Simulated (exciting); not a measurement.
# SnS: the S L₂,₃ edge from the Bethe–Salpeter equation, part 2 of 3

Aim: the S L₂,₃ absorption edge of SnS with the electron–hole interaction treated explicitly, and what each term of the kernel does.

exciting sodium; X-ray absorption, core-level Bethe-Salpeter equation, exchange and statically screened direct term, Tamm-Dancoff, all-electron LAPW+lo LDA.

So far. Step 3 (A richer basis for the empty states): Against the first ground state the total energy moves by -4 meV an atom and the gap by 0.01 eV.

### 4. Screening, kernels and BSE for S atom 2

The absorber has 6 Sn at 2.90 Å (octahedral, site symmetry m-3m).

File input.xml:

```
<input>
  <title>SnS</title>
  <structure speciespath="." autormt="false" epslat="1.0e-5">
    <crystal>
      <basevect>0.0000000000 5.4802057604 5.4802057604</basevect>
      <basevect>5.4802057604 0.0000000000 5.4802057604</basevect>
      <basevect>5.4802057604 5.4802057604 0.0000000000</basevect>
    </crystal>
    <species speciesfile="Sn.xml" rmt="2.300">
      <atom coord="0.5000000000 0.5000000000 0.5000000000"/>
    </species>
    <species speciesfile="S.xml" rmt="2.300">
      <atom coord="0.0000000000 0.0000000000 0.0000000000"/>
    </species>
  </structure>
  <groundstate do="skip" xctype="LDA_PW" ngridk="4 4 4" rgkmax="7" gmaxvr="14" nempty="8" swidth="0.001" maxscl="100" epsengy="1e-5"/>
  <xs xstype="BSE" ngridk="4 4 4" ngridq="4 4 4" vkloff="0.097 0.273 0.493" rgkmax="7" nempty="23" gqmax="3" lmaxapwwf="5" lmaxemat="3" broad="0.01654" tevout="true">
    <energywindow intv="5.100 6.763" points="452"/>
    <screening screentype="full" nempty="41"/>
    <BSE xas="true" xasspecies="2" xasatom="1" xasedge="L23" bsetype="singlet" nstlxas="1 19"/>
    <qpointset>
      <qpoint>0 0 0</qpoint>
    </qpointset>
    <plan>
      <doonly task="xsgeneigvec"/>
      <doonly task="writepmatxs"/>
      <doonly task="scrgeneigvec"/>
      <doonly task="scrwritepmat"/>
      <doonly task="screen"/>
      <doonly task="scrcoulint"/>
    </plan>
  </xs>
</input>
```

File input.xml for the exchange start (cutoff and plan only):

```
  gqmax="2.5"
  <plan>
    <doonly task="exccoulint"/>
  </plan>
```

File input.xml for the last start (plan only):

```
  <plan>
    <doonly task="bse"/>
  </plan>
```

Started as:

```sh
> OMP_NUM_THREADS=1 mpirun -n 2 exciting
> OMP_NUM_THREADS=1 mpirun -n 2 exciting
> OMP_NUM_THREADS=2 exciting
```

Numbers of over 12 decimals in the logs are rounded to 6 here.

The log of the run:

```text
| EXCITING SODIUM started for task xsgeneigvec ( 301)                          =
One-shot GS runs for BSE calculations
One-shot GS runs for k+qmt/2 grids
Info(xsgeneigvec): Generating eigenvectors for Q-point      1
Info(xsgeneigvec): Generation of eigenvectors finished
| EXCITING SODIUM started for task writepmatxs ( 320)                          =
Info(writepmatxs): Momentum matrix elements finished
| EXCITING SODIUM started for task scrgeneigvec ( 401)                         =
One-shot GS runs for BSE calculations
One-shot GS runs for k+qmt/2 grids
Info(xsgeneigvec): Generating eigenvectors for Q-point      1
Using screening GS parameters.
Info(xsgeneigvec): Generation of eigenvectors finished
| EXCITING SODIUM started for task scrwritepmat ( 420)                         =
Info(writepmatxs): Momentum matrix elements finished
Info(scrwritepmat): Momentum matrix elements for screening finished
| EXCITING SODIUM started for task screen ( 430)                               =
Info(screenlauncher): Calculating screening for unshifted q-grid.
Info(screenlauncher): Number of q points:       8
Info(screenlauncher): lowest (partially)  unoccupied state:     14
Info(screenlauncher): highest (partially) occupied state  :     13
Info(screenlauncher): number of occupied states considered:   13
Info(screenlauncher): number of unoccupied states considered:   42
Info(screenlauncher): Starting loop over q-points
Info(screenlauncher): Screening for unshifted q-grid finished
Info(screenlauncher): Screening finished
| EXCITING SODIUM started for task scrcoulint ( 440)                           =
Info(scrcoulintlauncher): Setting up screened Coulomb interaction matrix W.
Info(scrcoulintlauncher): Using momentum transfer vectors from list :   1 to  1
Info(scrcoulintlauncher): Calculating screened Coulomb interaction matrix W
Info(scrcoulintlauncher): Momentum transfer list index: iqmt=  1
Info(scrcoulintlauncher): Momentum transfer: vqmtl=   0.000   0.000   0.000
Info(scrcoulintlauncher): Calculating RR block of W
Info(scrcoulint): Inspecting occupations...
Info(setranges_modxs): Number of non-reduced k-points:       64
Info(setranges_modxs): Number of states considered:       37
Info(setranges_modxs): Number of (partially) occupied states:       10
Info(setranges_modxs): Highest (partially) occupied states:       13
Info(setranges_modxs): Number of (partially) unoccupied states:       24
Info(setranges_modxs): Lowest (partially) unoccupied states:       14
Info(scrcoulint): Selecting transitions...
Info(select_transitions): Inspecting transitions in the  band interval:
  lowest occupied state:   5
  highest occupied state:  10
  lowest unoccupied state:  14
  highest unoccupied state:  32
  Opening gap with a scissor of:      0.000/H      0.000/eV
Info(select_transitions): Number of participating transitions:    7296
Info(scrcoulint): Size of file SCCLI will be about     0.402803 GB
Info(scrcoulint): Using q-grid
Info(scrcoulint): Number of reduced q-points:      8
Info(scrcoulint): Number of non-reduced q-points:     64
Info(scrcoulint): Calculating W(G1,G2,qr) fourier coefficients
Info(scrcoulint): Calculating W matrix elements
Info(scrcoulintlauncher): Screened coulomb interaction finished for iqmt=   1
| EXCITING SODIUM started for task exccoulint ( 441)                           =
Info(exccoulintlauncher): Setting up exchange interaction matrix V.
Info(exccoulintlauncher): Using momentum transfer vectors from list :   1 to  1
Info(exccoulintlauncher):Calculating exchange interaction matrix V
Info(exccoulintlauncher): Momentum transfer list index: iqmt=  1
Info(exccoulintlauncher): Momentum transfer: vqmtl=   0.000   0.000   0.000
Info(exccoulintlauncher): Calculating RR block of V
Info(exccoulint): Inspecting occupations...
Info(setranges_modxs): Number of non-reduced k-points:       64
Info(setranges_modxs): Number of states considered:       37
Info(setranges_modxs): Number of (partially) occupied states:       10
Info(setranges_modxs): Highest (partially) occupied states:       13
Info(setranges_modxs): Number of (partially) unoccupied states:       24
Info(setranges_modxs): Lowest (partially) unoccupied states:       14
Info(exccoulint): Selecting transitions...
Info(select_transitions): Inspecting transitions in the  band interval:
  lowest occupied state:   5
  highest occupied state:  10
  lowest unoccupied state:  14
  highest unoccupied state:  32
  Opening gap with a scissor of:      0.000/H      0.000/eV
Info(select_transitions): Number of participating transitions:    7296
Info(exccoulint): Size of file EXCLI will be about     0.402803 GB
Info(exccoulint): Generating plane wave matrix elements for momentum transfer iqmt=   1
  Timing (in seconds)	   :     878.695
Info(exccoulint): Generating V matrix elements
Info(exccoulint): Zeroing Coulomb potential at G+qmt index:  1
Info(exccoulintlauncher): Exchange interaction finished for iqmt=   1
| EXCITING SODIUM started for task bse ( 445)                                  =
Info(bselauncher): Init time:    0.739478
Info(bselauncher): Setting up and diagonalizing BSE Hamiltonian.
Info(bselauncher): Using momentum transfer vectors from list :   1 to  1
Info(bselauncher): Distributing qmt-points over   1 processes.
Info(bselauncher): BSE type: singlet
Info(bselauncher): Momentum transfer list index: iqmt=  1
Info(bselauncher): Momentum transfer: vqmtl=   0.000   0.000   0.000
Info(bse): Inspecting occupations...
Info(setranges_modxs): Number of non-reduced k-points:       64
Info(setranges_modxs): Number of states considered:       37
Info(setranges_modxs): Number of (partially) occupied states:       10
Info(setranges_modxs): Highest (partially) occupied states:       13
Info(setranges_modxs): Number of (partially) unoccupied states:       24
Info(setranges_modxs): Lowest (partially) unoccupied states:       14
Info(select_transitions): Inspecting transitions in the  band interval:
  lowest occupied state:   5
  highest occupied state:  10
  lowest unoccupied state:  14
  highest unoccupied state:  32
  Opening gap with a scissor of:      0.000/H      0.000/eV
Info(select_transitions): Number of participating transitions:    7296
Info(bse): Selecting transitions...
Info(bse):bsegap (eV):   150.699844
Info(bse): Assembling BSE matrix
  RR/RA blocks of global BSE-Hamiltonian:
  Size of the Hamiltonian:    7296
  Number of k-points:      64
  Distributing matrix to   1 processes
  Local matrix shape   7296 x  7296
Info(bse): max local RAM needed for BSE matrices ~     0.793213 GB
Info(setup_bse_block): Setting up RR part of hamiltonian
Info(setup_bse_block): Singlet spin state
Info(bse): Diagonalizing RR Hamiltonian (TDA)
Info(bse): Invoking Lapack routine ZHEEVR
      7296 eigen solutions found in the interval:
         i1=       1 i2=    7296
Info(bse): Writing excition energies and oscillator strengths to text file.
Info(makespectrum_dist): Making spectrum using formula for coupling with time reversed AR basis.
Info(makespectrum_dist): Using formalism for vanishing momentum transfer.
Info(writederived): Writing quantities derived from the macroscopic dielectric function.
Info(bselauncher): Spectrum finished for iqmt=  1
Info(bselauncher): All done for BSE type singlet
```

The job ended after 27 min (2 MPI ranks of AMD EPYC 9R14 (Zen 4), shared host).

Wall time by task: xsgeneigvec 3.1 s, writepmatxs 6.1 s, scrgeneigvec 1.8 s, scrwritepmat 1.7 s, screen 58 s, scrcoulint 4.3 min, exccoulint 15 min, bse 6.4 min.

The S L₂,₃ spectrum of S atom 2 (energy from the Kohn–Sham onset, core level to the lowest empty state found on the meshes used, 150.70 eV; the shifted mesh sets it, since it comes nearer the band minimum than the ground-state mesh; Im ε scaled to the maximum of the singlet run; cut below the end of the band set):

| E (eV) | Im ε |
| --- | --- |
| -2.0 | 0.02 |
| -1.5 | 0.03 |
| -1.0 | 0.04 |
| -0.5 | 0.08 |
| 0.0 | 0.14 |
| 0.5 | 0.16 |
| 1.0 | 0.18 |
| 1.5 | 0.19 |
| 2.0 | 0.19 |
| 2.5 | 0.20 |
| 3.0 | 0.21 |
| 3.5 | 0.18 |
| 4.0 | 0.17 |
| 4.5 | 0.17 |
| 5.0 | 0.17 |
| 5.5 | 0.20 |
| 6.0 | 0.24 |
| 6.5 | 0.28 |
| 7.0 | 0.32 |
| 7.5 | 0.39 |
| 8.0 | 0.50 |
| 8.5 | 0.61 |
| 9.0 | 0.73 |
| 9.5 | 0.85 |
| 10.0 | 0.94 |
| 10.5 | 1.00 |
| 11.0 | 0.96 |
| 11.5 | 0.87 |
| 12.0 | 0.79 |
| 12.5 | 0.75 |
| 13.0 | 0.78 |
| 13.5 | 0.84 |
| 14.0 | 0.92 |
| 14.5 | 0.89 |
| 15.0 | 0.86 |
| 15.5 | 0.85 |
| 16.0 | 0.82 |
| 16.5 | 0.81 |
| 17.0 | 0.80 |
| 17.5 | 0.78 |
| 18.0 | 0.78 |
| 18.5 | 0.70 |

Maxima (height): 2.9 eV (0.21), 10.5 eV (1.00) and 14.1 eV (0.93).

The Hamiltonian has 7296 rows. The lowest groups of eigenvalues and the brightest ones, on the scale above. Core spinors bring spin-forbidden partners, so dark means forbidden by spin or by symmetry, and the shifted mesh splits states that symmetry would keep together:

| energy (eV) | states within 10 meV | relative strength |
| --- | --- | --- |
| -0.175 | 4 | 0.94 |
| -0.060 | 4 | 0.019 |
| -0.038 | 4 | 0.061 |
| 0.013 | 4 | 0.089 |
| 0.091 | 4 | 0.19 |
| 0.226 | 4 | 0.33 |
| 8.613 | 6 | 0.91 |
| 9.554 | 6 | 0.92 |
| 10.422 | 14 | 1.00 |
| 10.816 | 6 | 0.79 |
| 13.030 | 10 | 0.84 |
| 13.964 | 8 | 0.83 |

### 5. Independent particles

Edit input.xml of step 4 so:

```diff
@@ -19,3 +19,3 @@
     <screening screentype="full" nempty="41"/>
-    <BSE xas="true" xasspecies="2" xasatom="1" xasedge="L23" bsetype="singlet" nstlxas="1 19"/>
+    <BSE xas="true" xasspecies="2" xasatom="1" xasedge="L23" bsetype="IP" nstlxas="1 19"/>
     <qpointset>
@@ -24,8 +24,3 @@
     <plan>
-      <doonly task="xsgeneigvec"/>
-      <doonly task="writepmatxs"/>
-      <doonly task="scrgeneigvec"/>
-      <doonly task="scrwritepmat"/>
-      <doonly task="screen"/>
-      <doonly task="scrcoulint"/>
+      <doonly task="bse"/>
     </plan>
```

Started as:

```sh
> OMP_NUM_THREADS=2 exciting
```

The log of the run:

```text
| EXCITING SODIUM started for task bse ( 445)                                  =
Info(bselauncher): Init time:    0.722656
Info(bselauncher): Setting up and diagonalizing BSE Hamiltonian.
Info(bselauncher): Using momentum transfer vectors from list :   1 to  1
Info(bselauncher): Distributing qmt-points over   1 processes.
Info(bselauncher): BSE type: IP
Info(bselauncher): Momentum transfer list index: iqmt=  1
Info(bselauncher): Momentum transfer: vqmtl=   0.000   0.000   0.000
Info(bse): Inspecting occupations...
Info(setranges_modxs): Number of non-reduced k-points:       64
[...]
highest unoccupied state:  32
  Opening gap with a scissor of:      0.000/H      0.000/eV
Info(select_transitions): Number of participating transitions:    7296
Info(bse): Selecting transitions...
Info(bse):bsegap (eV):   150.699844
Info(bse): IP requested, nothing much to do
Info(bse): Writing excition energies and oscillator strengths to text file.
Info(makespectrum_dist): Making spectrum using formula for coupling with time reversed AR basis.
Info(makespectrum_dist): Using formalism for vanishing momentum transfer.
Info(writederived): Writing quantities derived from the macroscopic dielectric function.
Info(bselauncher): Spectrum finished for iqmt=  1
Info(bselauncher): All done for BSE type IP
```

Elapsed: 3 s, on 2 threads.

Maxima (height): 11.1 eV (0.81), 14.5 eV (0.88), 15.6 eV (0.89), 16.9 eV (0.88) and 18.1 eV (0.88); 1 lower ones aren't listed. Against the singlet run the r.m.s. difference is 21 %. The highest maximum lies at 15.6 eV (0.89), against 10.5 eV (1.00).

### 6. Exchange alone

Edit input.xml of step 5 so:

```diff
@@ -19,3 +19,3 @@
     <screening screentype="full" nempty="41"/>
-    <BSE xas="true" xasspecies="2" xasatom="1" xasedge="L23" bsetype="IP" nstlxas="1 19"/>
+    <BSE xas="true" xasspecies="2" xasatom="1" xasedge="L23" bsetype="RPA" nstlxas="1 19"/>
     <qpointset>
```

Started as:

```sh
> OMP_NUM_THREADS=2 exciting
```

The log of the run:

```text
| EXCITING SODIUM started for task bse ( 445)                                  =
Info(bselauncher): Init time:    0.721816
Info(bselauncher): Setting up and diagonalizing BSE Hamiltonian.
Info(bselauncher): Using momentum transfer vectors from list :   1 to  1
Info(bselauncher): Distributing qmt-points over   1 processes.
Info(bselauncher): BSE type: RPA
Info(bselauncher): Momentum transfer list index: iqmt=  1
Info(bselauncher): Momentum transfer: vqmtl=   0.000   0.000   0.000
Info(bse): Inspecting occupations...
Info(setranges_modxs): Number of non-reduced k-points:       64
[...]
Info(setup_bse_block): Setting up RR part of hamiltonian
Info(setup_bse_block): Using RPA approximation
Info(bse): Diagonalizing RR Hamiltonian (TDA)
Info(bse): Invoking Lapack routine ZHEEVR
      7296 eigen solutions found in the interval:
         i1=       1 i2=    7296
Info(bse): Writing excition energies and oscillator strengths to text file.
Info(makespectrum_dist): Making spectrum using formula for coupling with time reversed AR basis.
Info(makespectrum_dist): Using formalism for vanishing momentum transfer.
Info(writederived): Writing quantities derived from the macroscopic dielectric function.
Info(bselauncher): Spectrum finished for iqmt=  1
Info(bselauncher): All done for BSE type RPA
```

Run time: 6.4 min. Hardware: 2 threads.

Maxima (height): 3.1 eV (0.16), 11.2 eV (0.76), 15.7 eV (0.87), 17.0 eV (0.88) and 18.2 eV (0.89). Against the independent-particle run the r.m.s. difference is 5 %. The highest maximum lies at 18.2 eV (0.89), against 15.6 eV (0.89).

(Continued in part 3 of 3.)

[Banner, clock and machine lines of the logs are left out without a mark of their own.]

[Logs are printed without paths, hosts, clocks, repeated set-up lines and the standing remarks that a program may print on its own settings, such as how far it seeks lower states.]

[Hosts, paths, dates, database ids (printed as entryN), source tags and the programs' standing remarks are cut or masked in the printed files.]
